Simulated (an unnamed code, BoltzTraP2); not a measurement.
Consider LuCuS2, space group P3m1.

```
Lu Cu S
1.0
     3.79910    0.00000    0.00000
    -1.89955    3.29012    0.00000
     0.00000    0.00000    5.98923
Lu Cu S
1 1 2
Direct
  0.33333 0.66667 0.00529
  0.66667 0.33333 0.39247
  0.66667 0.33333 0.77082
  0.00000 0.00000 0.27442
```

Computed with the unnamed code: DFT PBEsol, scalar-relativistic, plane waves, PAW. Settings: cutoff 420 eV, 9×9×6 k-mesh, fixed occupations. The relaxation-time mobilities include in-scattering, computed again from the inputs after a first pass without it. The continuum model cannot tell whether a carrier traps itself on a few atoms, as holes do in many halides and oxides. Two models stand side by side: the polaron model dresses the carrier and counts polar modes alone, while the relaxation-time model keeps the bare mass and adds acoustic and impurity scattering, so their mobilities need not agree. Hellwarth's formula also reads low where kT is well under the phonon energy, by about 3kT/2ħω.

Predict the ε∞.

With one main axis (trigonal system), two principal values must be equal and the third, along that axis, is free. The principal values of the ε∞ are 8.85, 9.30 and 9.30.

ε∞:

```
9.30 0.00 0.00
0.00 9.30 0.00
0.00 0.00 8.85
```

Measured cost of this study's runs, whether or not they are used above (LuCuS2, 4 atoms), all on 2 threads of AMD EPYC 9R45 (Zen 5), shared host:

| program | run | level | k-mesh | cutoff | dense mesh | runs | wall time |
| --- | --- | --- | --- | --- | --- | --- | --- |
| unnamed code | SCF | PBEsol | 6×6×4 | 420 eV | – | 1 | 1.9 s |
| unnamed code | cell relaxation | PBEsol | 9×9×6 | 420 eV | – | 2 | 6.3 to 20 s each |
| unnamed code | SCF, dense-mesh levels and bands, from a saved state | PBEsol | 9×9×6 | 420 eV | 12×12×8 to 18×18×10 | 2 | 6.8 to 12 s each |
| unnamed code | SCF and states at listed k-points, from a saved state | PBEsol | 9×9×6 | 420 eV | – | 1 | 7 s |
| BoltzTraP2 | BoltzTraP2 interpolation and integration | PBEsol | – | – | 18×18×10 | 1 | 2.4 s |
| unnamed code | relaxation of atoms and states at listed k-points | PBEsol | 6×6×4 | 420 eV | – | 6 | 4.5 to 10 s each |
| unnamed code | SCF (altered settings) | PBEsol | 6×6×4 to 9×9×6 | 120 eV to 420 eV | – | 2 | 0.99 to 1.5 s each |
| unnamed code | DFPT phonons | PBEsol | 9×9×6 | 420 eV | – | 1 | 1.9 min |
| unnamed code | SCF | LDA | 9×9×6 | 420 eV | – | 1 | 3.1 s |
| unnamed code | SCF, dense-mesh levels and bands, from a saved state | LDA | 9×9×6 | 420 eV | 18×18×10 | 1 | 12 s |
| unnamed code | SCF and states at listed k-points, from a saved state | LDA | 9×9×6 | 420 eV | – | 1 | 6.9 s |
| BoltzTraP2 | BoltzTraP2 interpolation and integration | LDA | – | – | 18×18×10 | 1 | 3.3 s |
| unnamed code | SCF, dense-mesh levels and bands, from a saved state (altered settings) | PBEsol | 9×9×6 | 120 eV to 420 eV | 6×6×2 to 12×12×8 | 2 | 2 to 3.6 s each |
| unnamed code | SCF and states at listed k-points, from a saved state (altered settings) | PBEsol | 9×9×6 | 120 eV | – | 3 | 0.82 to 2.3 s each |

[Launcher and loader lines and one remark on files are left out of these logs.]

[Logs are printed without paths, hosts, clocks, repeated set-up lines and the standing remarks that a program may print on its own settings, such as how far it seeks lower states.]

[Hosts, paths, dates, database ids (printed as entryN), source tags and the programs' standing remarks are cut or masked in the printed files.]
